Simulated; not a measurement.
# Preparing Li2CdCl4 (Imma) as a host crystal, part 2 of 3

Before any defect goes in: Li2CdCl4 (Imma) at rest, and how it screens a charge.

Plane-wave PAW DFT, PBEsol; relaxation of the host's cell and atoms; PAW set soft_1 (the session's first sound run).

So far: The starting structure; Host cell relaxation. The relaxed cell has a, b, c = 7.381, 7.622, 10.470 Å (conventional setting).

## 3. Dielectric tensors of the host

The response to a uniform electric field gives the electronic dielectric tensor.

This step: plane-wave PAW DFPT, PBEsol; dielectric tensors, Born charges and zone-centre modes of the host; PAW set soft_1.

File eps/input.yaml:

```yaml
crystal:
  lattice:
    - [-3.6905362598, 3.8107975335, 5.2351251518]
    - [3.6905362598, -3.8107975335, 5.2351251518]
    - [3.6905362598, 3.8107975335, -5.2351251518]
  atoms:
    - { symbol: Li, position: [0.8921133858, 0.1421133858, 0.75] }
    - { symbol: Li, position: [0.5, 0.0, 0.0] }
    - { symbol: Li, position: [0.5, 0.5, 0.5] }
    - { symbol: Li, position: [0.1078866142, 0.8578866142, 0.25] }
    - { symbol: Cd, position: [0.5, 0.5, 0.0] }
    - { symbol: Cd, position: [0.0, 0.5, 0.5] }
    - { symbol: Cl, position: [0.2739801613, 0.255167971, 0.0188121904] }
    - { symbol: Cl, position: [0.7462188889, 0.249326891, 0.0031080021] }
    - { symbol: Cl, position: [0.7363557806, 0.255167971, 0.4811878096] }
    - { symbol: Cl, position: [0.7462188889, 0.7431108868, 0.4968919979] }
    - { symbol: Cl, position: [0.2537811111, 0.2568891132, 0.5031080021] }
    - { symbol: Cl, position: [0.2636442194, 0.744832029, 0.5188121904] }
    - { symbol: Cl, position: [0.2537811111, 0.750673109, 0.9968919979] }
    - { symbol: Cl, position: [0.7260198387, 0.744832029, 0.9811878096] }
basis:
  ecutwfc: 420
hamiltonian:
  xc: pbesol
  pseudopotentials: { kind: paw, paw: { folder: soft_1 }, xc_functional: pbe }
kpoints:
  mp_grid: { grid: [5, 5, 5] }
scf:
  occupations: { method: fixed }
  max_iter: 100
phonons:
  method: dfpt
  dielectric: true
  rigid_motions: translations
```

On the command line:

```bash
$ dft run input.yaml --threads 4 --pin off --max-ram 15073MiB --backend cpu --events-out ev --progress --plain --runs-dir out
```

Numbers of over 12 decimals in the logs are rounded to 6 here.

The program printed:

```text
[...]
Crystal: 14 atoms, lattice volume = 294.505 Å³
Basis set: ecut = 420 eV, 5769 PW (Γ), exchange–correlation on 100×100×100 points (8 copies of the dense FFT grid, shifted against one another)
Bands: 68, of which v1, the nominal top of the filled ones, is band 54 counted from 1 (53 counted from 0)
Symmetry: 8 space group operations
k-points: 63 of 125 (irreducible under 1 space group operation, time reversal used)
[...]
SCF iter   1: F=—  HF=-25696.106187 eV  |F-HF|=—  |Δ(HF+E_count)|=         —  Δρ=7.73e-2  dr2=2.27e1  ethr=3.10e-3  ⟨swp⟩=4.5  Hψ=14818  notcnv=0  defer=752
[...]
SCF iter  12: F=-25687.849197 eV  HF=-25687.849197 eV  |F-HF|=3.27e-11  |Δ(HF+E_count)|=  3.78e-10  Δρ=9.39e-8  dr2=3.80e-11  ethr=1.00e-12  ⟨swp⟩=22.7  Hψ=35711  notcnv=0
SCF 1 converged in 12 iterations: F = -25687.849197 eV  dr2 = 3.80e-11
[...]
NSCF: frozen V_eff on 12 k-points
DFPT response loops at Γ: preconditioner auto → Resta (q_TF=auto, 2.308 Å⁻¹)  ε∞=4.0 (no band partly filled); β = 1.00, the filter's whole step (`scf.mixing.beta` (0.50) is not read by the response loops at its default; [...]
SCF converged after 12 iterations
Free energy (F): -25687.849197 eV
[...]
Internal energy: -25687.849197 eV  (E = F + TS)
E sigma→0 (E₀):  -25687.849197 eV
Fermi energy:    2.597891 eV
[...]
--- Band table (eV; the first three rows and the last of 63) ---
[...]
[... further k-points left out ...]
--- Phonons (Γ-DFPT): 15 representative perturbations + reference, on 63 of 125 k-points (Σ response iterations 56) ---
  k mesh reduced under 1 symmetry operation, with k and −k counted as one. Each operation leaves every solved perturbation unchanged. A smaller set is not considered because the run solves the response to a homogeneous field
  ASR residual: 7.803e-5 → 0.000e0 eV/Å²; symmetrization residual: 4.408e-6 eV/Å²
  ASR residual per site (eV/Å²): 9.88e-6 1.82e-5 1.82e-5 9.88e-6 2.76e-5 2.76e-5 7.80e-5 3.78e-5 7.80e-5 3.78e-5 3.78e-5 7.80e-5 3.78e-5 7.80e-5
  Γ frequencies (cm⁻¹): 0.00 0.00 0.00 46.90 52.78 72.27 79.68 82.32 91.60 91.71 92.64 94.66 106.38 109.65 122.22 129.10 135.20 147.07 149.94 159.04 168.37 171.34 172.94 186.00 193.30 200.52 204.51 206.06 210.57 227.47 235.86 242.36 244.10 247.71 270.40 [...]
  ε∞ (high-frequency dielectric tensor):
        3.060916     0.000000    -0.000000
       -0.000000     3.226058     0.000000
       -0.000000    -0.000000     3.169861
  ε⁰ (static dielectric tensor: ions relaxed, cell fixed):
        7.838099     0.000000    -0.000000
        0.000000     7.607022     0.000000
       -0.000000     0.000000     7.092637
  ε⁰ − ε∞ (ionic part):
        4.777183     0.000000    -0.000000
        0.000000     4.380965     0.000000
       -0.000000     0.000000     3.922776
  softest optical mode at Γ: 46.90 cm⁻¹; the repairs (sum rule, projections) moved no ω² at Γ by more than (2.84 cm⁻¹)²
  Born effective charges Z* (e; rows j = field, columns β = displacement):
    site 0:
         1.20630    0.00000   -0.00000
         0.00000    1.09820    0.00000
        -0.00000    0.00000    1.16340
    site 1:
         1.18970   -0.00000    0.21336
        -0.00000    1.10123    0.00000
         0.26646    0.00000    1.13004
    site 2:
         1.18970   -0.00000   -0.21336
        -0.00000    1.10123    0.00000
        -0.26646    0.00000    1.13004
    site 3:
         1.20630   -0.00000   -0.00000
        -0.00000    1.09820    0.00000
        -0.00000    0.00000    1.16340
    site 4:
         1.91247    0.00000   -0.00000
         0.00000    2.58776   -0.15460
        -0.00000   -0.14642    2.24509
    site 5:
         1.91247   -0.00000   -0.00000
        -0.00000    2.58776    0.15460
        -0.00000    0.14642    2.24509
    site 6:
        -0.87675    0.00000    0.00000
         0.00000   -1.12274   -0.08770
         0.00000   -0.10742   -1.30775
    site 7:
        -1.27748    0.00000    0.14773
         0.00000   -1.27086    0.00000
         0.12642    0.00000   -0.96151
    site 8:
        -0.87675   -0.00000    0.00000
        -0.00000   -1.12274    0.08770
         0.00000    0.10742   -1.30775
    site 9:
        -1.27748    0.00000   -0.14773
         0.00000   -1.27086    0.00000
        -0.12642    0.00000   -0.96151
    site 10:
        -1.27748   -0.00000   -0.14773
[...]
site 11:
[...]
site 12:
[...]
site 13:
[...]
Z* charge neutrality: 5.543e-5 e pre-enforcement
  k-mesh period / interband length: 36.9 Å / 1.48 Å = 24.99 at k = (0.0000, 0.0000, 0.0000), direct gap 3.664 eV — 14 or more, which is no proof of convergence
  optical modes at Γ without the LO–TO term, one row a degenerate level:
      ω (cm⁻¹)  modes    IR ((D/Å)²/amu)
[...]
optical modes at Γ + LO–TO along q̂ = [1.0000, 0.0000, 0.0000]:
      ω (cm⁻¹)  modes    IR ((D/Å)²/amu)
[...]
optical modes at Γ + LO–TO along q̂ = [0.0000, 1.0000, 0.0000]:
      ω (cm⁻¹)  modes    IR ((D/Å)²/amu)
[...]
optical modes at Γ + LO–TO along q̂ = [0.0000, 0.0000, 1.0000]:
      ω (cm⁻¹)  modes    IR ((D/Å)²/amu)
[...]
238.51      1             0.0614
        242.36      1             0.0000
        244.10      1             1.3094
        270.40      1            11.5089
        278.25      1             0.0000
        284.75      1             1.9819
        285.10      1            10.3475
        291.18      1             1.6239
        302.41      1             0.0000
        340.89      1             0.0000
        352.21      1             3.7507
        368.40      1            22.5625
```

Run time: 15 min. Hardware: 4 threads of Arm Neoverse V2, shared host; peak memory 4.7 GiB; 61 min of CPU time.

The column dr2 measures how far the density is from self-consistency, as an energy; F and HF (Harris–Foulkes) agree once it is small.

Electronic dielectric tensor:

```
3.06 0.00 0.00
0.00 3.23 0.00
0.00 0.00 3.17
```

Static dielectric tensor:

```
7.84 0.00 0.00
0.00 7.61 0.00
0.00 0.00 7.09
```

The principal values of the electronic dielectric tensor are 3.06, 3.17 and 3.23. The principal values of the static dielectric tensor are 7.09, 7.61 and 7.84.

## 4. Primitive cell on a dense mesh

A dense mesh gives the host's converged energy, against which the supercell's sampling is tested.

This step: plane-wave PAW DFT, PBEsol; single point of the host's primitive cell on a dense mesh; PAW set soft_1.

dense/input.yaml, as its differences from eps/input.yaml of step 3:

```diff
@@ -22,2 +22,3 @@
   ecutwfc: 420
+  xc_grid: 2
 hamiltonian:
@@ -28,7 +29,3 @@
 scf:
-  occupations: { method: fixed }
-  max_iter: 100
-phonons:
-  method: dfpt
-  dielectric: true
-  rigid_motions: translations
+  occupations: { method: fermi_dirac, width: 0.01 }
+  max_iter: 80
```

The program printed:

```text
[...]
Crystal: 14 atoms, lattice volume = 294.505 Å³
Basis set: ecut = 420 eV, 5769 PW (Γ), exchange–correlation on 100×100×100 points (8 copies of the dense FFT grid, shifted against one another)
Bands: 68, of which v1, the nominal top of the filled ones, is band 54 counted from 1 (53 counted from 0)
Symmetry: 8 space group operations
[...]
k-points: 27 of 125
[...]
SCF iter   1: F=—  HF=-25696.103131 eV  |F-HF|=—  |Δ(HF+E_count)|=         —  Δρ=7.72e-2  dr2=2.25e1  ethr=3.10e-3  ⟨swp⟩=9.0  Hψ=8825  notcnv=0  defer=43
[...]
SCF iter   9: F=-25687.849197 eV  HF=-25687.849197 eV  |F-HF|=1.59e-8  |Δ(HF+E_count)|=   7.19e-7  Δρ=3.22e-6  dr2=4.96e-8  ethr=2.73e-10  ⟨swp⟩=3.9  Hψ=4101  notcnv=0
SCF 1 converged in 9 iterations: F = -25687.849197 eV  dr2 = 4.96e-8
[...]
SCF converged after 9 iterations
Free energy (F): -25687.849197 eV
[...]
Internal energy: -25687.849197 eV  (E = F + TS)
E sigma→0 (E₀):  -25687.849197 eV
Fermi energy:    4.430019 eV
[...]
```

It took 6.6 s on 4 threads; peak memory 0.96 GiB; 26 s of CPU time.

## 5. Self-consistent run

This step: plane-wave PAW DFT, PBEsol; single point of the defect-free supercell, a test of its k-points; PAW set soft_1.

System of this step: Li2CdCl4 (Imma). The structure is orthorhombic, space group Imma (No. 74). Conventional cell: a = 7.381 Å, b = 7.622 Å, c = 10.470 Å, α = 90.00°, β = 90.00°, γ = 90.00°. Nearest to Li lie 4 Cl at 2.37 to 2.41 Å. Nearest to Li lie 6 Cl at 2.55 to 2.58 Å. Nearest to Cd lie 6 Cl at 2.57 to 2.64 Å. Nearest to Cl lie 3 Li at 2.37 to 2.55 Å and 1 Cd at 2.57 Å. Nearest to Cl lie 2 Li at 2.41 to 2.58 Å and 2 Cd at 2.64 Å. Farther neighbours and most contacts between anions are not listed.

File pristine.sampling/input.yaml:

```yaml
crystal:
  lattice:
    - [7.3810725197, 0.0, 0.0]
    - [0.0, 7.6215950669, 0.0]
    - [0.0, 0.0, 10.4702503035]
  atoms:
    - { symbol: Li, position: [0.0, 0.75, 0.1421133858] }
    - { symbol: Li, position: [0.5, 0.25, 0.6421133858] }
    - { symbol: Li, position: [0.25, 0.75, 0.75] }
    - { symbol: Li, position: [0.75, 0.25, 0.25] }
    - { symbol: Li, position: [0.25, 0.25, 0.25] }
    - { symbol: Li, position: [0.75, 0.75, 0.75] }
    - { symbol: Li, position: [0.0, 0.25, 0.8578866142] }
    - { symbol: Li, position: [0.5, 0.75, 0.3578866142] }
    - { symbol: Cd, position: [0.0, 0.0, 0.5] }
    - { symbol: Cd, position: [0.5, 0.5, 0.0] }
    - { symbol: Cd, position: [0.0, 0.5, 0.5] }
    - { symbol: Cd, position: [0.5, 0.0, 0.0] }
    - { symbol: Cl, position: [0.0, 0.0188121904, 0.255167971] }
    - { symbol: Cl, position: [0.5, 0.5188121904, 0.755167971] }
    - { symbol: Cl, position: [0.2531080021, 0.75, 0.9962188889] }
    - { symbol: Cl, position: [0.7531080021, 0.25, 0.4962188889] }
    - { symbol: Cl, position: [0.0, 0.4811878096, 0.255167971] }
    - { symbol: Cl, position: [0.5, 0.9811878096, 0.755167971] }
    - { symbol: Cl, position: [0.2468919979, 0.25, 0.4962188889] }
    - { symbol: Cl, position: [0.7468919979, 0.75, 0.9962188889] }
    - { symbol: Cl, position: [0.2531080021, 0.25, 0.0037811111] }
    - { symbol: Cl, position: [0.7531080021, 0.75, 0.5037811111] }
    - { symbol: Cl, position: [0.0, 0.5188121904, 0.744832029] }
    - { symbol: Cl, position: [0.5, 0.0188121904, 0.244832029] }
    - { symbol: Cl, position: [0.2468919979, 0.75, 0.5037811111] }
    - { symbol: Cl, position: [0.7468919979, 0.25, 0.0037811111] }
    - { symbol: Cl, position: [0.0, 0.9811878096, 0.744832029] }
    - { symbol: Cl, position: [0.5, 0.4811878096, 0.244832029] }
basis:
  ecutwfc: 420
  xc_grid: 2
hamiltonian:
  xc: pbesol
  pseudopotentials: { kind: paw, paw: { folder: soft_1 }, xc_functional: pbe }
kpoints:
  mp_grid: { grid: [1, 1, 1], shift: [0.25, 0.25, 0.25] }
scf:
  occupations: { method: fermi_dirac, width: 0.01 }
  max_iter: 80
```

The program printed:

```text
[...]
Crystal: 28 atoms, lattice volume = 589.010 Å³
Basis set: ecut = 420 eV, 11523 PW (Γ), exchange–correlation on 100×108×144 points (8 copies of the dense FFT grid, shifted against one another)
Bands: 136, of which v1, the nominal top of the filled ones, is band 108 counted from 1 (107 counted from 0)
Symmetry: 4 space group operations
k-points: 1
[...]
SCF iter   1: F=—  HF=-51392.257839 eV  |F-HF|=—  |Δ(HF+E_count)|=         —  Δρ=7.74e-2  dr2=4.56e1  ethr=3.10e-3  ⟨swp⟩=8.0  Hψ=618  notcnv=0  defer=8
[...]
SCF iter   9: F=-51375.725886 eV  HF=-51375.725886 eV  |F-HF|=5.80e-8  |Δ(HF+E_count)|=   1.58e-6  Δρ=4.05e-6  dr2=1.30e-7  ethr=2.73e-10  ⟨swp⟩=4.0  Hψ=309  notcnv=0
SCF 1 converged in 9 iterations: F = -51375.725886 eV  dr2 = 1.30e-7
[...]
SCF converged after 9 iterations
Free energy (F): -51375.725886 eV
[...]
Internal energy: -51375.725886 eV  (E = F + TS)
E sigma→0 (E₀):  -51375.725886 eV
Fermi energy:    4.759361 eV
[...]
```

The job ended after 1.8 s (4 threads; peak memory 0.75 GiB; 6.6 s of CPU time).

Numbers from this step:

```yaml
energy_over_dense_mesh: -9.82e-4 eV/atom
```

## 6. Defect free supercell relaxed from its symmetric sites

This cell, the one that will hold the defects, is built from the relaxed host. Its coarser k-points can move the atoms a little, so it is relaxed from the symmetric sites, as the reference for the test of stability.

This step: plane-wave PAW DFT, PBEsol; relaxation of the defect-free supercell from its symmetric sites; PAW set soft_1.

pristine.symmetric/input.yaml, as its differences from pristine.sampling/input.yaml of step 5:

```diff
@@ -45 +45,12 @@
   max_iter: 80
+output:
+  forces: true
+relax:
+  f_tol: 0.01
+  max_steps: 60
+  escape_saddle: false
+checkpoint:
+  write: "../pristine.symmetric.run"
+  compress: false
+  write_wavefunctions: false
+  write_every: 100000
```

The program printed:

```text
[...]
Crystal: 28 atoms, lattice volume = 589.010 Å³
Basis set: ecut = 420 eV, 11523 PW (Γ), exchange–correlation on 100×108×144 points (8 copies of the dense FFT grid, shifted against one another)
Bands: 136, of which v1, the nominal top of the filled ones, is band 108 counted from 1 (107 counted from 0)
Symmetry: 4 space group operations
k-points: 1
[...]
SCF iter   1: F=—  HF=-51392.257840 eV  |F-HF|=—  |Δ(HF+E_count)|=         —  Δρ=7.74e-2  dr2=4.56e1  ethr=3.10e-3  ⟨swp⟩=8.0  Hψ=618  notcnv=0  defer=8
[...]
SCF iter   8: F=-51375.725885 eV  HF=-51375.725884 eV  |F-HF|=6.99e-7  |Δ(HF+E_count)|=   8.30e-6  Δρ=1.18e-5  dr2=1.46e-6  ethr=1.16e-9  ⟨swp⟩=5.0  Hψ=471  notcnv=0
SCF 1 converged in 8 iterations: F = -51375.725885 eV  dr2 = 1.46e-6
[...]
relax step   1: F+E_penalty+E_count = -51375.72588510 eV  Δ(F+E_penalty+E_count) = +0.000e0 eV  max|allowed force component| = 1.114e-2 eV/Å  Δτ_max = 0.0000 Å  (8 SCF iters, dr2 threshold 2.50e-6 eV, accepted)
[...]
SCF iter   4: F=-51375.726108 eV  HF=-51375.726108 eV  |F-HF|=6.42e-9  |Δ(HF+E_count)|=   2.67e-7  Δρ=2.72e-6  dr2=4.32e-8  ethr=4.63e-11  ⟨swp⟩=5.0  Hψ=480  notcnv=0
SCF 2 converged in 4 iterations: F = -51375.726108 eV  dr2 = 4.32e-8
relax step   2: F+E_penalty+E_count = -51375.72610784 eV  Δ(F+E_penalty+E_count) = -2.227e-4 eV  max|allowed force component| = 5.639e-3 eV/Å  Δτ_max = 0.0029 Å  (4 SCF iters, accepted)
SCF converged after 4 iterations
Free energy (F): -51375.726108 eV
[...]
Internal energy: -51375.726108 eV  (E = F + TS)
E sigma→0 (E₀):  -51375.726108 eV
Fermi energy:    4.759000 eV
[...]
--- Forces (eV/Å), atoms counted from 1 ---
  atom   1  Li     0.00033064    -0.00108111     0.00070702
  atom   2  Li     0.00033064    -0.00108111     0.00070702
  atom   3  Li     0.00000000     0.00000000     0.00000000
  atom   4  Li     0.00000000     0.00000000     0.00000000
  atom   5  Li     0.00000000     0.00000000     0.00000000
  atom   6  Li     0.00000000     0.00000000     0.00000000
  atom   7  Li    -0.00033064     0.00108111    -0.00070702
  atom   8  Li    -0.00033064     0.00108111    -0.00070702
  atom   9  Cd     0.00000000     0.00000000     0.00000000
  atom  10  Cd     0.00000000    -0.00000000     0.00000000
  atom  11  Cd     0.00000000     0.00000000    -0.00000000
  atom  12  Cd     0.00000000     0.00000000     0.00000000
  atom  13  Cl     0.00121317    -0.00099594    -0.00032061
  atom  14  Cl     0.00121317    -0.00099594    -0.00032061
  atom  15  Cl     0.00083184     0.00563872     0.00010975
  atom  16  Cl     0.00083184     0.00563872     0.00010975
  atom  17  Cl     0.00080708    -0.00071790    -0.00187564
  atom  18  Cl     0.00080708    -0.00071790    -0.00187564
  atom  19  Cl    -0.00157592    -0.00403762     0.00022269
  atom  20  Cl    -0.00157592    -0.00403762     0.00022269
  atom  21  Cl     0.00157592     0.00403762    -0.00022269
  atom  22  Cl     0.00157592     0.00403762    -0.00022269
  atom  23  Cl    -0.00080708     0.00071790     0.00187564
  atom  24  Cl    -0.00080708     0.00071790     0.00187564
  atom  25  Cl    -0.00083184    -0.00563872    -0.00010975
  atom  26  Cl    -0.00083184    -0.00563872    -0.00010975
  atom  27  Cl    -0.00121317     0.00099594     0.00032061
  atom  28  Cl    -0.00121317     0.00099594     0.00032061
  max |Σ_I F_I| component: 8.67e-19 eV/Å
--- Relaxed structure (2 steps of the walk, 2 accepted, 0 SCFs on fresh bases) ---
  F+E_penalty+E_count = -51375.72610784 eV   max|allowed force component| = 5.639e-3 eV/Å
  atoms:
    - { symbol: Li, position: [7.393773880315573e-5, 0.749862, 0.142066] }
    - { symbol: Li, position: [0.500074, 0.249862, 0.642066] }
    - { symbol: Li, position: [0.25, 0.750000, 0.75] }
    - { symbol: Li, position: [0.750000, 0.25, 0.25] }
    - { symbol: Li, position: [0.25, 0.25, 0.25] }
    - { symbol: Li, position: [0.750000, 0.750000, 0.75] }
    - { symbol: Li, position: [-7.393773880315572e-5, 0.250138, 0.857934] }
    - { symbol: Li, position: [0.499926, 0.750138, 0.357934] }
    - { symbol: Cd, position: [0, 0.0, 0.5] }
    - { symbol: Cd, position: [0.5, 0.5, 0.0] }
    - { symbol: Cd, position: [0, 0.5, 0.5] }
    - { symbol: Cd, position: [0.5, 0.0, 0] }
    - { symbol: Cl, position: [-5.728175601774052e-5, 0.018682, 0.255107] }
    - { symbol: Cl, position: [0.499943, 0.518682, 0.755107] }
    - { symbol: Cl, position: [0.253144, 0.750353, 0.996123] }
    - { symbol: Cl, position: [0.753144, 0.250353, 0.496123] }
    - { symbol: Cl, position: [-0.000118, 0.481065, 0.255070] }
    - { symbol: Cl, position: [0.499882, 0.981065, 0.755070] }
    - { symbol: Cl, position: [0.246832, 0.249654, 0.496327] }
    - { symbol: Cl, position: [0.746832, 0.749654, 0.996327] }
    - { symbol: Cl, position: [0.253168, 0.250346, 0.003673] }
    - { symbol: Cl, position: [0.753168, 0.750346, 0.503673] }
    - { symbol: Cl, position: [0.000118, 0.518935, 0.744930] }
    - { symbol: Cl, position: [0.500118, 0.018935, 0.244930] }
    - { symbol: Cl, position: [0.246856, 0.749647, 0.503877] }
    - { symbol: Cl, position: [0.746856, 0.249647, 0.003877] }
    - { symbol: Cl, position: [5.728175601774053e-5, 0.981318, 0.744893] }
    - { symbol: Cl, position: [0.500057, 0.481318, 0.244893] }
```

Wall time 3.1 s (4 threads); peak memory 0.78 GiB; 11 s of CPU time.

No atom moved by 0.005 Å in the relaxation.

(Continued in part 3 of 3.)

[Logs are printed without paths, hosts, clocks, repeated set-up lines and the standing remarks that a program may print on its own settings, such as how far it seeks lower states.]

[Hosts, paths, dates, database ids (printed as entryN), source tags and the programs' standing remarks are cut or masked in the printed files.]

[Runs of the host that timed out are not shown.]

[For some hosts the program warned that the k-mesh of the response run may be too coarse for force constants and the static dielectric constant; such warnings are not always shown.]
